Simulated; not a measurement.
# GaN: band edges against volume

How do the gap and the masses of GaN follow its volume? The cell was relaxed beforehand at this level; its volume lies 0.6 % under that of the starting entry.

Calculated with an electronic-structure code; DFT r2SCAN, spin-orbit coupling, plane waves, PAW; PAW set soft_1.

This is a report of a sequence of runs, with most program output left out.

### 1. The structure

Symmetry: F-43m, No. 216, cubic system. Conventional cell: a = 4.498 Å, b = 4.498 Å, c = 4.498 Å, α = 90.00°, β = 90.00°, γ = 90.00°. Nearest to Ga lie 4 N at 1.95 Å. Nearest to N lie 4 Ga at 1.95 Å. Farther neighbours and most contacts between anions are not listed.

### 2. Tight relaxation

The runs that follow take small differences, which need a base closer to rest than an ordinary relaxation gives.

Contents of input.yaml:

```yaml
crystal:
  lattice:
    - [0.0, 2.2488781877, 2.2488781877]
    - [2.2488781877, 0.0, 2.2488781877]
    - [2.2488781877, 2.2488781877, 0.0]
  atoms:
    - { symbol: Ga, position: [0.0, 0.0, 0.0] }
    - { symbol: "N", position: [0.25, 0.25, 0.25] }
kpoints:
  mp_grid: { grid: [8, 8, 8] }
hamiltonian:
  xc: r2scan
  pseudopotentials: { kind: paw_fr, paw: { folder: soft_1 } }
scf:
  occupations: { method: fixed }
output:
  forces: true
  stress: true
  eigenvalues: true
basis:
  ecutwfc: 600.0
magnetization:
  noncollinear: true
  spin_orbit: true
relax:
  adjacent_minimum: "off"
  f_tol: 0.001
  max_steps: 60
  cell: { stress_tol: 0.01 }
```

Started as:

```
dft run input.yaml --threads 4 --pin off --max-ram 9216MiB --backend cpu --events-out ev --progress --plain --runs-dir out
```

Run time: 36 s. Hardware: 4 threads of Intel Xeon at 2.50GHz (Skylake/Cascade Lake), shared host; peak memory 0.56 GiB; 54 s of CPU time.

Little changed from the start: no atom moved by 0.005 Å and no cell edge by 0.1 %.

Numbers from this step:

| Property | Result |
| --- | --- |
| free energy | -4173.8842 eV |
| pressure | 0.004719 GPa |
| energy per atom | -2086.9421 eV |
| volume per atom | 11.37 Å³/atom |
| VBM k | 0, 0, 0 |
| CBM k | 0, 0, 0 |
| gap on the ground-state mesh | 2.167 eV |
| direct gap on the ground-state mesh | 2.167 eV |

### 3. Cell, V/V0 = 1

A single point: the atoms stay put, and the electrons are solved self-consistently.

The unstrained member of the series.

input.yaml: that of step 2 with these lines changed.

```diff
@@ -14,3 +14,3 @@
 scf:
-  occupations: { method: fixed }
+  occupations: { method: gaussian, width: 0.02 }
 output:
@@ -24,6 +24 @@
   spin_orbit: true
-relax:
-  adjacent_minimum: "off"
-  f_tol: 0.001
-  max_steps: 60
-  cell: { stress_tol: 0.01 }
```

The job ended after 19 s (4 threads; peak memory 0.55 GiB).

The pressure is 0.00 GPa.

The run ends at a pressure of 0.00 GPa.

### 4. Band edges, V/V0 = 1

Central differences along 13 directions give the curvature at each extremum. Two step lengths are used, which the caption names.

input.yaml, the sections that differ from step 3:

```yaml
scf:
  occupations: { method: gaussian, width: 0.01 }
  n_extra_bands: 16
output:
  eigenvalues: true
  eigenstates:
    kpoints:
      - [0.0, 0.0, 0.0]
      - [0.0, 0.002863361, 0.002863361]
      - [0.002863361, 0.0, 0.002863361]
      - [0.002863361, 0.002863361, 0.0]
      - [0.002024702, 0.002024702, 0.004049403]
      - [-0.002024702, 0.002024702, 0.0]
      - [0.002024702, 0.004049403, 0.002024702]
      - [-0.002024702, 0.0, 0.002024702]
      [... 98 more points cut here ...]
checkpoint:
  read: start.run
  write: ck
  compress: false
  write_wavefunctions: false
  write_every: 100000
# crystal, kpoints, hamiltonian, basis, magnetization: as in step 3
```

The job ended after 25 s (4 threads; peak memory 0.55 GiB).

Principal masses from central differences at 0.008 and 0.03 1/Å; none where several bands meet, where no mass tensor could be fitted or where the gap at the point is too small for a parabola. Band extrema:

```
      band  point  k1  k2  k3  valleys in the zone  degeneracy  E - E_VBM (eV)  direct gap there (eV)  m1 (m_e)  m2 (m_e)  m3 (m_e)  DOS mass of one valley (m_e)  conductivity mass (m_e)  non-parabolicity (1/eV)
conduction      Γ   0   0   0                    1           2           2.167                  2.167     0.171     0.171     0.171                         0.171                    0.171                        -
   valence      Γ   0   0   0                    1           4               0                  2.167         -         -         -                             -                        -                        -
```

The gap is 2.167 eV.

### 5. Cell, V/V0 = 0.98

The volume is imposed; shape and ions relax where symmetry leaves them free.

The cell differs from the one that the last finished run ended in (a 3.180 → 3.159 Å, b 3.180 → 3.159 Å, c 3.180 → 3.159 Å).

input.yaml, the sections that differ from step 4:

```yaml
crystal:
  lattice:
    - [0.0, 2.2337845907, 2.2337845907]
    - [2.2337845907, 0.0, 2.2337845907]
    - [2.2337845907, 2.2337845907, 0.0]
  atoms:
    - { symbol: Ga, position: [0.0, 0.0, 0.0] }
    - { symbol: "N", position: [0.25, 0.25, 0.25] }
scf:
  occupations: { method: gaussian, width: 0.02 }
output:
  forces: true
  stress: true
  eigenvalues: true
# kpoints, hamiltonian, basis, magnetization: as in step 4
# checkpoint: removed
```

Run time: 13 s. Hardware: 4 threads; peak memory 0.55 GiB.

The pressure is 4.14 GPa.

The run ends at a pressure of 4.14 GPa.

### 6. Band edges, V/V0 = 0.98

input.yaml, the sections that differ from step 5:

```yaml
scf:
  occupations: { method: gaussian, width: 0.01 }
  n_extra_bands: 16
output:
  eigenvalues: true
  eigenstates:
    kpoints:
      - [0.0, 0.0, 0.0]
      - [0.0, 0.002844143, 0.002844143]
      - [0.002844143, 0.0, 0.002844143]
      - [0.002844143, 0.002844143, 0.0]
      - [0.002011113, 0.002011113, 0.004022225]
      - [-0.002011113, 0.002011113, 0.0]
      - [0.002011113, 0.004022225, 0.002011113]
      - [-0.002011113, 0.0, 0.002011113]
      [... 98 more points cut here ...]
checkpoint:
  read: start.run
  write: ck
  compress: false
  write_wavefunctions: false
  write_every: 100000
# crystal, kpoints, hamiltonian, basis, magnetization: as in step 5
```

The job ended after 22 s (4 threads; peak memory 0.55 GiB; 65 s of CPU time).

Principal masses from central differences at 0.008 and 0.03 1/Å; none where several bands meet, where no mass tensor could be fitted or where the gap at the point is too small for a parabola. Band extrema:

```
      band  point  k1  k2  k3  valleys in the zone  degeneracy  E - E_VBM (eV)  direct gap there (eV)  m1 (m_e)  m2 (m_e)  m3 (m_e)  DOS mass of one valley (m_e)  conductivity mass (m_e)  non-parabolicity (1/eV)
conduction      Γ   0   0   0                    1           2           2.304                  2.304      0.18      0.18      0.18                          0.18                     0.18                        -
   valence      Γ   0   0   0                    1           4               0                  2.304         -         -         -                             -                        -                        -
```

The gap is 2.304 eV, +136 meV against the first member of the series.

### 7. Cell, V/V0 = 1.02

The cell differs from the one that the last finished run ended in (a 3.159 → 3.201 Å, b 3.159 → 3.201 Å, c 3.159 → 3.201 Å).

input.yaml, the sections that differ from step 6:

```yaml
crystal:
  lattice:
    - [0.0, 2.2637718548, 2.2637718548]
    - [2.2637718548, 0.0, 2.2637718548]
    - [2.2637718548, 2.2637718548, 0.0]
  atoms:
    - { symbol: Ga, position: [0.0, 0.0, 0.0] }
    - { symbol: "N", position: [0.25, 0.25, 0.25] }
scf:
  occupations: { method: gaussian, width: 0.02 }
output:
  forces: true
  stress: true
  eigenvalues: true
# kpoints, hamiltonian, basis, magnetization: as in step 6
# checkpoint: removed
```

It took 15 s on 4 threads; peak memory 0.55 GiB.

The pressure is -3.72 GPa.

The run ends at a pressure of -3.72 GPa.

### 8. Band edges, V/V0 = 1.02

input.yaml, the sections that differ from step 7:

```yaml
scf:
  occupations: { method: gaussian, width: 0.01 }
  n_extra_bands: 16
output:
  eigenvalues: true
  eigenstates:
    kpoints:
      - [0.0, 0.0, 0.0]
      - [0.0, 0.002882324, 0.002882324]
      - [0.002882324, 0.0, 0.002882324]
      - [0.002882324, 0.002882324, 0.0]
      - [0.002038111, 0.002038111, 0.004076221]
      - [-0.002038111, 0.002038111, 0.0]
      - [0.002038111, 0.004076221, 0.002038111]
      - [-0.002038111, 0.0, 0.002038111]
      [... 98 more points cut here ...]
checkpoint:
  read: start.run
  write: ck
  compress: false
  write_wavefunctions: false
  write_every: 100000
# crystal, kpoints, hamiltonian, basis, magnetization: as in step 7
```

Wall time 27 s (4 threads); peak memory 0.55 GiB; 68 s of CPU time.

Principal masses from central differences at 0.008 and 0.03 1/Å; none where several bands meet, where no mass tensor could be fitted or where the gap at the point is too small for a parabola. Band extrema:

```
      band  point  k1  k2  k3  valleys in the zone  degeneracy  E - E_VBM (eV)  direct gap there (eV)  m1 (m_e)  m2 (m_e)  m3 (m_e)  DOS mass of one valley (m_e)  conductivity mass (m_e)  non-parabolicity (1/eV)
conduction      Γ   0   0   0                    1           2           2.034                  2.034     0.163     0.163     0.163                         0.163                    0.163                        -
   valence      Γ   0   0   0                    1           4               0                  2.034         -         -         -                             -                        -                        -
```

The gap is 2.034 eV, -133 meV against the first member of the series.

### 9. Cell, V/V0 = 0.96

The cell differs from the one that the last finished run ended in (a 3.201 → 3.137 Å, b 3.201 → 3.137 Å, c 3.201 → 3.137 Å).

input.yaml, the sections that differ from step 8:

```yaml
crystal:
  lattice:
    - [0.0, 2.2184842161, 2.2184842161]
    - [2.2184842161, 0.0, 2.2184842161]
    - [2.2184842161, 2.2184842161, 0.0]
  atoms:
    - { symbol: Ga, position: [0.0, 0.0, 0.0] }
    - { symbol: "N", position: [0.25, 0.25, 0.25] }
scf:
  occupations: { method: gaussian, width: 0.02 }
output:
  forces: true
  stress: true
  eigenvalues: true
# kpoints, hamiltonian, basis, magnetization: as in step 8
# checkpoint: removed
```

It took 17 s on 4 threads; peak memory 0.55 GiB; 28 s of CPU time.

The pressure is 8.74 GPa.

The run ends at a pressure of 8.74 GPa.

### 10. Band edges, V/V0 = 0.96

input.yaml, the sections that differ from step 9:

```yaml
scf:
  occupations: { method: gaussian, width: 0.01 }
  n_extra_bands: 16
output:
  eigenvalues: true
  eigenstates:
    kpoints:
      - [0.0, 0.0, 0.0]
      - [0.0, 0.002824662, 0.002824662]
      - [0.002824662, 0.0, 0.002824662]
      - [0.002824662, 0.002824662, 0.0]
      - [0.001997338, 0.001997338, 0.003994675]
      - [-0.001997338, 0.001997338, 0.0]
      - [0.001997338, 0.003994675, 0.001997338]
      - [-0.001997338, 0.0, 0.001997338]
      [... 98 more points cut here ...]
checkpoint:
  read: start.run
  write: ck
  compress: false
  write_wavefunctions: false
  write_every: 100000
# crystal, kpoints, hamiltonian, basis, magnetization: as in step 9
```

Elapsed: 24 s, on 4 threads; peak memory 0.54 GiB; 66 s of CPU time.

Principal masses from central differences at 0.008 and 0.03 1/Å; none where several bands meet, where no mass tensor could be fitted or where the gap at the point is too small for a parabola. Band extrema:

```
      band  point  k1  k2  k3  valleys in the zone  degeneracy  E - E_VBM (eV)  direct gap there (eV)  m1 (m_e)  m2 (m_e)  m3 (m_e)  DOS mass of one valley (m_e)  conductivity mass (m_e)  non-parabolicity (1/eV)
conduction      Γ   0   0   0                    1           2           2.443                  2.443     0.189     0.189     0.189                         0.189                    0.189                        -
   valence      Γ   0   0   0                    1           4               0                  2.443         -         -         -                             -                        -                        -
```

The gap is 2.443 eV, +275 meV against the first member of the series.

### 11. Cell, V/V0 = 1.04

The cell differs from the one that the last finished run ended in (a 3.137 → 3.222 Å, b 3.137 → 3.222 Å, c 3.137 → 3.222 Å).

input.yaml, the sections that differ from step 10:

```yaml
crystal:
  lattice:
    - [0.0, 2.2784720839, 2.2784720839]
    - [2.2784720839, 0.0, 2.2784720839]
    - [2.2784720839, 2.2784720839, 0.0]
  atoms:
    - { symbol: Ga, position: [0.0, 0.0, 0.0] }
    - { symbol: "N", position: [0.25, 0.25, 0.25] }
scf:
  occupations: { method: gaussian, width: 0.02 }
output:
  forces: true
  stress: true
  eigenvalues: true
# kpoints, hamiltonian, basis, magnetization: as in step 10
# checkpoint: removed
```

Wall time 14 s (4 threads); peak memory 0.56 GiB; 27 s of CPU time.

The pressure is -7.06 GPa.

The run ends at a pressure of -7.06 GPa.

### 12. Band edges, V/V0 = 1.04

input.yaml, the sections that differ from step 11:

```yaml
scf:
  occupations: { method: gaussian, width: 0.01 }
  n_extra_bands: 16
output:
  eigenvalues: true
  eigenstates:
    kpoints:
      - [0.0, 0.0, 0.0]
      - [0.0, 0.002901041, 0.002901041]
      - [0.002901041, 0.0, 0.002901041]
      - [0.002901041, 0.002901041, 0.0]
      - [0.002051346, 0.002051346, 0.004102691]
      - [-0.002051346, 0.002051346, 0.0]
      - [0.002051346, 0.004102691, 0.002051346]
      - [-0.002051346, 0.0, 0.002051346]
      [... 98 more points cut here ...]
checkpoint:
  read: start.run
  write: ck
  compress: false
  write_wavefunctions: false
  write_every: 100000
# crystal, kpoints, hamiltonian, basis, magnetization: as in step 11
```

The job ended after 22 s (4 threads; peak memory 0.56 GiB).

Principal masses from central differences at 0.008 and 0.03 1/Å; none where several bands meet, where no mass tensor could be fitted or where the gap at the point is too small for a parabola. Band extrema:

```
      band  point  k1  k2  k3  valleys in the zone  degeneracy  E - E_VBM (eV)  direct gap there (eV)  m1 (m_e)  m2 (m_e)  m3 (m_e)  DOS mass of one valley (m_e)  conductivity mass (m_e)  non-parabolicity (1/eV)
conduction      Γ   0   0   0                    1           2           1.903                  1.903     0.154     0.154     0.154                         0.154                    0.154                        -
   valence      Γ   0   0   0                    1           4               0                  1.903         -         -         -                             -                        -                        -
```

The gap is 1.903 eV, -264 meV against the first member of the series.

### 13. Cell, V/V0 = 0.94

The cell differs from the one that the last finished run ended in (a 3.222 → 3.115 Å, b 3.222 → 3.115 Å, c 3.222 → 3.115 Å).

input.yaml, the sections that differ from step 12:

```yaml
crystal:
  lattice:
    - [0.0, 2.2029698329, 2.2029698329]
    - [2.2029698329, 0.0, 2.2029698329]
    - [2.2029698329, 2.2029698329, 0.0]
  atoms:
    - { symbol: Ga, position: [0.0, 0.0, 0.0] }
    - { symbol: "N", position: [0.25, 0.25, 0.25] }
scf:
  occupations: { method: gaussian, width: 0.02 }
output:
  forces: true
  stress: true
  eigenvalues: true
# kpoints, hamiltonian, basis, magnetization: as in step 12
# checkpoint: removed
```

Wall time 12 s (4 threads); peak memory 0.53 GiB; 26 s of CPU time.

The pressure is 13.86 GPa.

The run ends at a pressure of 13.86 GPa.

### 14. Band edges, V/V0 = 0.94

input.yaml, the sections that differ from step 13:

```yaml
scf:
  occupations: { method: gaussian, width: 0.01 }
  n_extra_bands: 16
output:
  eigenvalues: true
  eigenstates:
    kpoints:
      - [0.0, 0.0, 0.0]
      - [0.0, 0.002804908, 0.002804908]
      - [0.002804908, 0.0, 0.002804908]
      - [0.002804908, 0.002804908, 0.0]
      - [0.00198337, 0.00198337, 0.003966739]
      - [-0.00198337, 0.00198337, 0.0]
      - [0.00198337, 0.003966739, 0.00198337]
      - [-0.00198337, 0.0, 0.00198337]
      [... 98 more points cut here ...]
checkpoint:
  read: start.run
  write: ck
  compress: false
  write_wavefunctions: false
  write_every: 100000
# crystal, kpoints, hamiltonian, basis, magnetization: as in step 13
```

Run time: 20 s. Hardware: 4 threads; peak memory 0.52 GiB; 65 s of CPU time.

Principal masses from central differences at 0.008 and 0.03 1/Å; none where several bands meet, where no mass tensor could be fitted or where the gap at the point is too small for a parabola. Band extrema:

```
      band  point  k1  k2  k3  valleys in the zone  degeneracy  E - E_VBM (eV)  direct gap there (eV)  m1 (m_e)  m2 (m_e)  m3 (m_e)  DOS mass of one valley (m_e)  conductivity mass (m_e)  non-parabolicity (1/eV)
conduction      Γ   0   0   0                    1           2           2.584                  2.584     0.198     0.198     0.198                         0.198                    0.198                        -
   valence      Γ   0   0   0                    1           4               0                  2.584         -         -         -                             -                        -                        -
```

The gap is 2.584 eV, +417 meV against the first member of the series.

### 15. Cell, V/V0 = 1.06

The cell differs from the one that the last finished run ended in (a 3.115 → 3.243 Å, b 3.115 → 3.243 Å, c 3.115 → 3.243 Å).

input.yaml, the sections that differ from step 14:

```yaml
crystal:
  lattice:
    - [0.0, 2.2929850362, 2.2929850362]
    - [2.2929850362, 0.0, 2.2929850362]
    - [2.2929850362, 2.2929850362, 0.0]
  atoms:
    - { symbol: Ga, position: [0.0, 0.0, 0.0] }
    - { symbol: "N", position: [0.25, 0.25, 0.25] }
scf:
  occupations: { method: gaussian, width: 0.02 }
output:
  forces: true
  stress: true
  eigenvalues: true
# kpoints, hamiltonian, basis, magnetization: as in step 14
# checkpoint: removed
```

Run time: 12 s. Hardware: 4 threads; peak memory 0.56 GiB; 27 s of CPU time.

The pressure is -10.07 GPa.

The run ends at a pressure of -10.07 GPa.

[end of part 1 of 2]

[Launcher and loader lines and one remark on files are left out of these logs.]

[Logs are printed without paths, hosts, clocks, repeated set-up lines and the standing remarks that a program may print on its own settings, such as how far it seeks lower states.]

[Hosts, paths, dates, database ids (printed as entryN), source tags and the programs' standing remarks are cut or masked in the printed files.]
